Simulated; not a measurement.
**GaP (P6_3mc): the r2SCAN gap against the k mesh of the density**

How far can the k mesh of the density be lowered for the gap of GaP (P6_3mc)?

Calculated with an electronic-structure code; DFT, r2SCAN, plane waves, PAW; PAW set soft_1.

**1. Starting point**

Symmetry: P6_3mc, No. 186, hexagonal system. Conventional cell: a = 3.842 Å, b = 3.842 Å, c = 6.333 Å, α = 90.00°, β = 90.00°, γ = 120.00°. Ga has 4 P at 2.36 to 2.37 Å nearest. Nearest to P lie 4 Ga at 2.36 to 2.37 Å. Farther neighbours are not listed.

The cell and positions are those that the Materials Project relaxed with its own functionals (PBE, PBE+U or r2SCAN), kept fixed. This is not the form that GaP usually takes at ambient conditions.

**2. k mesh of the density: 3×3×2**

input.yaml

```yaml
crystal:
  lattice:
    - [3.8417188846, 0.0, 0.0]
    - [-1.9208594423, 3.3270261483, 0.0]
    - [0.0, 0.0, 6.33293273]
  atoms:
    - { symbol: Ga, position: [0.66666667, 0.33333333, 0.50005449] }
    - { symbol: Ga, position: [0.33333333, 0.66666667, 5.449e-05] }
    - { symbol: P, position: [0.66666667, 0.33333333, 0.87394551] }
    - { symbol: P, position: [0.33333333, 0.66666667, 0.37394551] }
kpoints:
  mp_grid: { grid: [3, 3, 2] }
  band_path:
    path:
      - [0.0, 0.0, 0.0]
      - [0.5, 0.0, 0.0]
      - [0.33333333, 0.33333333, 0.0]
      - [0.0, 0.0, 0.5]
      - [0.5, 0.0, 0.5]
      - [0.33333333, 0.33333333, 0.5]
    npoints: 1
hamiltonian:
  xc: r2scan
  pseudopotentials: { kind: paw, paw: { folder: soft_1 } }
scf:
  occupations: { method: fixed }
  n_extra_bands: 5
output:
  eigenvalues: true
  write_density: true
  write_potential: true
  elf: true
  volumetric_format: npy
```

Command:

```
$ dft run input.yaml --threads 3 --pin off --max-ram 92160MiB --backend cuda --events-out ev --progress --plain --runs-dir out --devices 1 --max-vram 13GiB
```

Numbers of over 12 decimals in the logs are rounded to 6 here.

Output:

```text
scf.n_extra_bands = 5 over 18 filled bands (N_el = 36.0): the run solves 23 bands
GPUs: using 1 of 1 available (devices: 1).
Engine: dft, x86_64-unknown-linux-gnu
Pseudopotentials: kind: paw
Pseudopotential: Ga, paw, valence charge 13, recommended cutoff 500 eV (meta_gga), soft_1/Ga.paw
Pseudopotential: P, paw, valence charge 5, recommended cutoff 500 eV (meta_gga), soft_1/P.paw
Functional definition: r2SCAN
  parameter k0 = 0.174
  parameter k1 = 0.065
  parameter a1 = 4.9479
  exchange = r2scan_x(k0 = k0, k1 = k1, a1 = a1)
  correlation = r2scan_c
device memory: the entry about to start is reckoned to put 3.0 GiB on a device that reports 55.6 GiB free (of which the cap on the GPU budget leaves the run 13.0 GiB)
GPU FFT provider: cuFFT
GPU libraries: cuBLAS 13.8.2, cuFFT 12.4.0, cuSOLVER 12.3.4
Crystal: 4 atoms, lattice volume = 80.944 Å³
Basis set: ecut = 500 eV, 2033 PW (Γ), exchange–correlation on 120×120×192 points (64 copies of the dense FFT grid, shifted against one another)
Bands: 23, of which v1, the nominal top of the filled ones, is band 18 counted from 1 (17 counted from 0)
Symmetry: 12 space group operations
Space group: P63mc (ITA 186), of the structure as read, at distance tolerance 4.3e-5 Å
k-points: 6 of 18
Non-local potential: Ga, projectors of the file, l = 0: 2, l = 1: 2, l = 2: 3, l = 3: 1
Non-local potential: P, projectors of the file, l = 0: 2, l = 1: 2, l = 2: 1
PAW form: soft (Blöchl's): semilocal exchange-correlation on the pseudo side does not see the compensation charge
PAW frozen core: Ga, regenerated for the run's functional (the file was generated under x = pbe(κ = 0.804, μ = 0.219515), c = pbe(β = 0.066725))
PAW frozen core: P, regenerated for the run's functional (the file was generated under x = pbe(κ = 0.804, μ = 0.219515), c = pbe(β = 0.066725))
PAW one-centre angular grid: Ga, 590 points (default); XC on 160 Gauss nodes
PAW one-centre angular grid: P, 302 points (default); XC on 160 Gauss nodes
Initial density: superposition of atomic densities (chi_scale 0.1, normalization cell, long waves kept (reshape's long-wave potential 0.00 eV rms))
Initial wavefunctions: pseudopotential atomic-orbital guess
GPU buffer pool allocated for 43200 grid points (all kernels)
GPU transforms: local potential and band sums: pruned to the plane-wave sphere, on 30×30×48
Functional: x = r2scan, c = r2scan; τ floored in thin density (d = 2e-4 eV/Å³)
SCF iter   1: F=—  HF=-9100.482375 eV  |F-HF|=—  |Δ(HF+E_count)|=         —  Δρ=5.26e-2  dr2=1.55e0  dr2_τ=3.93e-2  ethr=3.10e-3  ⟨swp⟩=5.0  Hψ=574  notcnv=0  defer=17
preconditioner: auto → Resta (q_TF=auto, 2.384 Å⁻¹)  ε∞=3.7  [insulator: Δε(μ)=1.815 eV  Ē_g=14.938 eV  n_scr=22 (ndim 8)  ℏωp=24.8 eV  f_vac=0.000  ε∞_Penn≈3.7]
SCF iter   2: F=—  HF=-9100.424310 eV  |F-HF|=—  |Δ(HF+E_count)|=   5.81e-2  Δρ=2.98e-2  dr2=4.95e-1  dr2_τ=2.45e-3  ethr=3.10e-3  ⟨swp⟩=2.0  Hψ=199  notcnv=0  defer=17
SCF iter   3: F=—  HF=-9100.458160 eV  |F-HF|=—  |Δ(HF+E_count)|=   3.39e-2  Δρ=3.44e-3  dr2=1.48e-2  dr2_τ=3.46e-4  ethr=1.38e-3  ⟨swp⟩=2.3  Hψ=176  notcnv=0  defer=17
SCF iter   4: F=—  HF=-9100.458809 eV  |F-HF|=—  |Δ(HF+E_count)|=   6.49e-4  Δρ=2.06e-3  dr2=1.88e-3  dr2_τ=1.92e-5  ethr=4.11e-5  ⟨swp⟩=2.8  Hψ=263  notcnv=0  defer=17
SCF iter   5: F=—  HF=-9100.458849 eV  |F-HF|=—  |Δ(HF+E_count)|=   4.00e-5  Δρ=5.85e-4  dr2=4.09e-4  dr2_τ=9.12e-6  ethr=5.22e-6  ⟨swp⟩=2.0  Hψ=253  notcnv=0  defer=17
SCF iter   6: F=—  HF=-9100.458610 eV  |F-HF|=—  |Δ(HF+E_count)|=   2.39e-4  Δρ=2.44e-4  dr2=6.98e-5  dr2_τ=3.94e-7  ethr=1.14e-6  ⟨swp⟩=2.0  Hψ=251  notcnv=0  defer=17
SCF iter   7: F=—  HF=-9100.458677 eV  |F-HF|=—  |Δ(HF+E_count)|=   6.65e-5  Δρ=5.92e-5  dr2=3.24e-6  dr2_τ=2.13e-8  ethr=1.94e-7  ⟨swp⟩=2.0  Hψ=246  notcnv=0  defer=7
SCF iter   8: F=—  HF=-9100.458677 eV  |F-HF|=—  |Δ(HF+E_count)|=   8.50e-8  Δρ=7.66e-6  dr2=5.72e-8  dr2_τ=4.92e-10  ethr=2.78e-10  ⟨swp⟩=9.5  Hψ=795  notcnv=0
SCF iter   9: F=-9100.458677 eV  HF=-9100.458677 eV  |F-HF|=6.62e-10  |Δ(HF+E_count)|=   2.04e-8  Δρ=1.03e-6  dr2=1.12e-9  dr2_τ=1.57e-11  ethr=1.59e-10  ⟨swp⟩=3.0  Hψ=325  notcnv=0
SCF 1 converged in 9 iterations: F = -9100.458677 eV  dr2 = 1.12e-9
[...]
device memory: the entry about to start is reckoned to put 1.8 GiB on a device that reports 55.5 GiB free (of which the cap on the GPU budget leaves the run 13.0 GiB)
NSCF: frozen V_eff on 6 k-points
SCF converged after 9 iterations
Free energy (F): -9100.458677 eV
Harris-Foulkes:  -9100.458677 eV  (|F-HF|=6.62e-10)
Internal energy: -9100.458677 eV  (E = F + TS)
E sigma→0 (E₀):  -9100.458677 eV
Fermi energy:    7.042385 eV
--- Per-component energies (eV) ---
  E_band       = -134.383556
  E_kinetic    = 361.572693
  E_local      = -3362.141264  (includes V_loc(G=0)·N_el)
  E_nonlocal   = -117.170360
  E_hartree    = 2040.941272
  E_xc         = -251.577757
  E_vxc        = -246.330516  (∫ρ·V_xc dr)
  E_paw        = -5147.659151  (= ΣΔE_a)
  E_vpaw       = -863.915181  (= ΣTr[D̂ρ^β])
  E_aug_tail   = 0.000064  (compensation charges beyond the density's cutoff)
  E_vtau       = 11.718096  (kinetic-family band-sum trace: ∫τ·v_τ [+ j·A + Jᵃ·Aᵃ] dr)
  E_ewald      = -2622.936358
  E_core_change = -1.487815  (= ΣΔE_core)
  E_smearing   = -0.000000  (= −TS)
  E_closure    = 0.000000  (closes the sum)
  Σ components = -9100.458677   (vs F -9100.458677, Δ=0.00e0)
--- Band table (eV; the first three rows and the last of 6) ---
  k-point 0: bands = [... 14 lower, 5.7315, 6.8608, 7.0424, 7.0424, 8.7654, 9.4166, 10.9354, 10.9354, ... 1 higher]
  k-point 1: bands = [... 14 lower, 6.3010, 6.3010, 6.3010, 6.3010, 9.5642, 9.5642, 11.7418, 11.7418, ... 1 higher]
  k-point 2: bands = [... 14 lower, 2.6900, 4.4535, 5.3457, 6.0393, 9.0418, 10.4732, 11.4046, 12.0126, ... 1 higher]
  k-point 5: bands = [... 14 lower, 2.9202, 2.9202, 5.2106, 5.2106, 9.8329, 9.8329, 12.1410, 12.1410, ... 1 higher]
```

Run time: 11 s. Hardware: 1 × NVIDIA H100 80GB HBM3 (shared by 6 runs) with 3 threads of AMD EPYC 7R13 (Zen 3), shared host; peak memory 0.99 GiB; 7.1 s of CPU time.

In the SCF lines HF is the Harris–Foulkes energy and dr2 the Hartree energy of the density residual, in eV; the loop may stop once dr2 is under the threshold and the program's other checks hold. Hψ counts applications of the Hamiltonian.

Numbers from this step:

```yaml
gap: 1.723 eV
valence_top_at: Γ
conduction_bottom_at: Γ
least_direct_gap: 1.723 eV
```

The gap is direct, at Γ.

**3. k mesh of the density: 6×6×2**

Edit input.yaml of step 2 so:

```diff
@@ -11,3 +11,3 @@
 kpoints:
-  mp_grid: { grid: [3, 3, 2] }
+  mp_grid: { grid: [6, 6, 2] }
   band_path:
```

Output:

```text
[...]
GPUs: using 1 of 1 available (devices: 1).
[...]
GPU FFT provider: cuFFT
GPU libraries: cuBLAS 13.8.2, cuFFT 12.4.0, cuSOLVER 12.3.4
Crystal: 4 atoms, lattice volume = 80.944 Å³
Basis set: ecut = 500 eV, 2033 PW (Γ), exchange–correlation on 120×120×192 points (64 copies of the dense FFT grid, shifted against one another)
[...]
--- Band table (eV; the first three rows and the last of 14) ---
  k-point 0: bands = [... 14 lower, 5.6893, 6.8009, 6.9916, 6.9916, 8.7306, 9.3717, 10.9131, 10.9131, ... 1 higher]
  k-point 1: bands = [... 14 lower, 6.2559, 6.2559, 6.2559, 6.2559, 9.5288, 9.5288, 11.7157, 11.7157, ... 1 higher]
  k-point 2: bands = [... 14 lower, 5.0939, 5.1643, 6.4073, 6.6224, 9.5398, 10.2596, 11.3243, 11.5397, ... 1 higher]
  k-point 13: bands = [... 14 lower, 2.8833, 2.8833, 5.1611, 5.1611, 9.8101, 9.8101, 12.1223, 12.1223, ... 1 higher]
[key lines of the parts left out:]
SCF converged after 8 iterations
Free energy (F): -9100.942772 eV
Fermi energy:    6.991628 eV
```

Run time: 8.4 s. Hardware: 1 × NVIDIA H100 80GB HBM3 (shared by 6 runs) with 3 threads; peak memory 1 GiB; 5.7 s of CPU time.

This step gave:

- gap: 1.739 eV
- valence top at: Γ
- conduction bottom at: Γ
- least direct gap: 1.739 eV

The gap is 1.739 eV, +0.016 eV from the run before at this level.

**4. k mesh of the density: 12×12×4 (the default)**

input.yaml, the sections that differ from step 3:

```yaml
kpoints:
  mp_grid: { grid: [12, 12, 4] }
  band_path:
    path:
      - [[0.0, 0.0, 0.0], [0.5, 0.0, 0.0], [0.33333333, 0.33333333, 0.0], [0.0, 0.0, 0.0], [0.0, 0.0, 0.5], [0.5, 0.0, 0.5], [0.33333333, 0.33333333, 0.5], [0.0, 0.0, 0.5]]
      - [[0.5, 0.0, 0.5], [0.5, 0.0, 0.0]]
      - [[0.33333333, 0.33333333, 0.5], [0.33333333, 0.33333333, 0.0]]
    npoints: 10
scf:
  occupations: { method: fermi_dirac, width: 0.02 }
  n_extra_bands: 5
# crystal, hamiltonian, output: as in step 3
```

Output:

```text
[...]
GPUs: using 1 of 1 available (devices: 1).
[...]
GPU FFT provider: cuFFT
GPU libraries: cuBLAS 13.8.2, cuFFT 12.4.0, cuSOLVER 12.3.4
Crystal: 4 atoms, lattice volume = 80.944 Å³
Basis set: ecut = 500 eV, 2033 PW (Γ), exchange–correlation on 120×120×192 points (64 copies of the dense FFT grid, shifted against one another)
[...]
--- Band table (eV; the first three rows and the last of 57) ---
  k-point 0: bands = [... 14 lower, 5.6886, 6.7993, 6.9906, 6.9906, 8.7295, 9.3706, 10.9123, 10.9123, ... 1 higher]
  k-point 1: bands = [... 14 lower, 5.8426, 5.8426, 6.7495, 6.7495, 8.9368, 10.1671, 11.1337, 11.1337, ... 1 higher]
  k-point 2: bands = [... 14 lower, 6.2551, 6.2551, 6.2551, 6.2551, 9.5277, 9.5277, 11.7148, 11.7148, ... 1 higher]
  k-point 56: bands = [... 14 lower, 2.8822, 2.8822, 5.1598, 5.1598, 9.8099, 9.8099, 12.1217, 12.1217, ... 1 higher]
[key lines of the parts left out:]
SCF converged after 8 iterations
Free energy (F): -9100.944265 eV
Fermi energy:    7.863897 eV
```

Elapsed: 12 s, on 1 × NVIDIA H100 80GB HBM3 (shared by 6 runs) with 3 threads; peak memory 1 GiB.

Numbers from this step:

```
gap                  : 1.739 eV
valence top at       : Γ
conduction bottom at : Γ
least direct gap     : 1.739 eV
```

The gap is 1.739 eV, as in the run before at this level.

**5. k mesh of the density: 12×12×6**

input.yaml, the sections that differ from step 4:

```yaml
kpoints:
  mp_grid: { grid: [12, 12, 6] }
  band_path:
    path:
      - [0.0, 0.0, 0.0]
      - [0.5, 0.0, 0.0]
      - [0.33333333, 0.33333333, 0.0]
      - [0.0, 0.0, 0.5]
      - [0.5, 0.0, 0.5]
      - [0.33333333, 0.33333333, 0.5]
    npoints: 1
scf:
  occupations: { method: fixed }
  n_extra_bands: 5
# crystal, hamiltonian, output: as in step 4
```

Output:

```text
[...]
GPUs: using 1 of 1 available (devices: 1).
[...]
GPU FFT provider: cuFFT
GPU libraries: cuBLAS 13.8.2, cuFFT 12.4.0, cuSOLVER 12.3.4
Crystal: 4 atoms, lattice volume = 80.944 Å³
Basis set: ecut = 500 eV, 2033 PW (Γ), exchange–correlation on 120×120×192 points (64 copies of the dense FFT grid, shifted against one another)
[...]
--- Band table (eV; the first three rows and the last of 76) ---
  k-point 0: bands = [... 14 lower, 5.6887, 6.7994, 6.9908, 6.9908, 8.7296, 9.3706, 10.9124, 10.9124, ... 1 higher]
  k-point 1: bands = [... 14 lower, 5.7581, 5.9245, 6.8771, 6.8771, 8.8221, 10.0051, 11.0131, 11.0131, ... 1 higher]
  k-point 2: bands = [... 14 lower, 5.9571, 5.9571, 6.5938, 6.5938, 9.0954, 10.0245, 11.2948, 11.2948, ... 1 higher]
  k-point 75: bands = [... 14 lower, 2.8823, 2.8823, 5.1599, 5.1599, 9.8100, 9.8100, 12.1217, 12.1217, ... 1 higher]
[key lines of the parts left out:]
SCF converged after 8 iterations
Free energy (F): -9100.943986 eV
Fermi energy:    6.990797 eV
```

The job ended after 13 s (1 × NVIDIA H100 80GB HBM3 (shared by 6 runs) with 3 threads; peak memory 1 GiB).

This step gave:

```
gap                  : 1.739 eV
valence top at       : Γ
conduction bottom at : Γ
least direct gap     : 1.739 eV
```

The gap is 1.739 eV, as in the run before at this level.

**6. The series**

Differences are against the last row; a negative gap means that bands overlap, and a run with a band path holds that path's time. Times are wall times on 1 × NVIDIA H100 80GB HBM3 (shared by 6 runs) with 3 threads of AMD EPYC 7R13 (Zen 3), shared host, good to a factor of about two.

| k mesh of the density | gap (eV) | direct gap (eV) | gap error (eV) | energy error (meV/atom) | irreducible k | time |
| --- | --- | --- | --- | --- | --- | --- |
| 3×3×2 | 1.723 | 1.723 | −0.016 | +121.3 | 6 | 11 s |
| 6×6×2 | 1.739 | 1.739 | +0.0001 | +0.3 | 14 | 8.4 s |
| 12×12×4 | 1.739 | 1.739 | +0.0001 | −0.1 | 57 | 12 s |
| 12×12×6 | 1.739 | 1.739 | +0.000 | +0.0 | 76 | 13 s |

**7. Results**

| Property | Result |
| --- | --- |
| 3×3×2 | 1.723 eV |
| 6×6×2 | 1.739 eV |
| 12×12×4 | 1.739 eV |
| 12×12×6 | 1.739 eV |

In words: The gap holds to 0.02 eV from 3×3×2 on, the cheapest setting tried. At 3×3×2 the gap is off by −0.016 eV and the energy by +121 meV/atom. The gap is read over the mesh and added points near the edges, so meshes differ mainly through the density and, for a hybrid, the exchange operator.

[Paths, hosts, dates, memory and timing lines, banners, echoed tables and standing remarks are left out of the program output.]

[Logs are printed without paths, hosts, clocks, repeated set-up lines and the standing remarks that a program may print on its own settings, such as how far it seeks lower states.]

[Runs of the session that timed out or met a known fault of the program may be left out.]

[Cells called generated may have been cut or substituted from an entry of the Crystallography Open Database or the Materials Project.]

[Hosts, paths, dates, database ids (printed as entryN), source tags and the programs' standing remarks are cut or masked in the printed files.]
